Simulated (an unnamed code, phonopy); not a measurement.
# EuS: B_T against temperature, fitted and tested on a withheld row

The database entry behind the starting cell differs from later determinations by our own check (0.1 to 0.3 % short, probably kX units), so it need not match the best structure at ambient conditions.

System: EuS, 1 Eu and 1 S in the cell, space group Fm-3m. Cell as run: a = 4.048, b = 4.048, c = 4.048 Å, angles 60.0, 60.0, 60.0°, 2 atoms. From the study “Grüneisen parameters and expansion of EuS (Fm-3m)”.

Method: DFT PBEsol, scalar-relativistic, plane waves, PAW (unnamed code). Settings shared by all rows: cutoff 420 eV, Gaussian occupations.

Phonopy-qha, vinet fit of F(V) at each temperature; no electronic free energy.

Computed values, one withheld:

| temperature (K) | B_T (GPa) |
| --- | --- |
| 100 | 57.88 |
| 150 | 57.26 |
| 200 | 56.58 |
| 250 | 55.87 |
| 300 | 55.15 |
| 350 | ? |
| 400 | 53.70 |
| 450 | 52.96 |
| 500 | 52.23 |
| 550 | 51.49 |
| 600 | 50.75 |
| 650 | 50.01 |
| 700 | 49.26 |
| 750 | 48.52 |

**Question.** What B_T should the row at temperature = 350 K hold? Fit a suitable law to the other rows.

**Law.** Once most modes are excited, both the growth of the volume and the vibrations' own part of the curvature go almost in proportion to T, so B_T is close to a straight line. Only rows from 300 K up are used. In symbols, B_T = c0 + c1 τ, τ = T/100 K, with B_T in GPa.

**Fit.** Least squares on 9 rows: the means are 5.44444 for τ and 51.5633 for the value; the sums about the means are Sxx = 17.2222 and Sxy = -25.4033. So c1 = Sxy/Sxx = -1.475 and c0 = 51.5633 − c1 × 5.44444 = 59.5941.

| temperature (K) | τ | computed | fit | computed − fit |
| --- | --- | --- | --- | --- |
| 300 | 3 | 55.15 | 55.169 | -0.019 |
| 400 | 4 | 53.70 | 53.694 | 0.006 |
| 450 | 4.5 | 52.96 | 52.957 | 0.003 |
| 500 | 5 | 52.23 | 52.219 | 0.011 |
| 550 | 5.5 | 51.49 | 51.482 | 0.008 |
| 600 | 6 | 50.75 | 50.744 | 0.006 |
| 650 | 6.5 | 50.01 | 50.007 | 0.003 |
| 700 | 7 | 49.26 | 49.269 | -0.009 |
| 750 | 7.5 | 48.52 | 48.532 | -0.012 |

The modulus falls by 1.48 GPa for each 100 K, 2.7 % of its value at 300 K.

**Prediction.** At temperature = 350 K, τ = 3.5, so the law predicts 54.432 GPa. The computed value is 54.43 GPa, within one unit of its last digit of the prediction. The row lies between fitted rows, so this is an interpolation. The miss is of the size of the rounding of the printed values.

Measured cost of this study's runs, whether or not they are used above (unnamed code, PBEsol, spin-polarised, EuS, 2 atoms, cutoff 420 eV), all on 8 threads of Arm Neoverse V1, shared host:

| run | k-mesh | q-mesh | runs | wall time |
| --- | --- | --- | --- | --- |
| SCF | 6×6×6 | – | 1 | 1.5 s |
| cell relaxation | 12×12×12 | – | 3 | 4 to 11 s each |
| DFPT phonons | 12×12×12 | 4×4×4 | 6 | 5.9 to 6.2 min each |
| SCF | 12×12×12 | – | 5 | 2.2 to 3.2 s each |

[Hosts, paths, dates, database ids (printed as entryN), source tags and the programs' standing remarks are cut or masked in the printed files.]

[A step with changed settings may run another functional than the one named; its input shows which.]

[Pressures of single members of a volume series are the stress at the run's cutoff; with an incomplete basis they can lie off −dE/dV of the same runs, and they are not shown converged.]
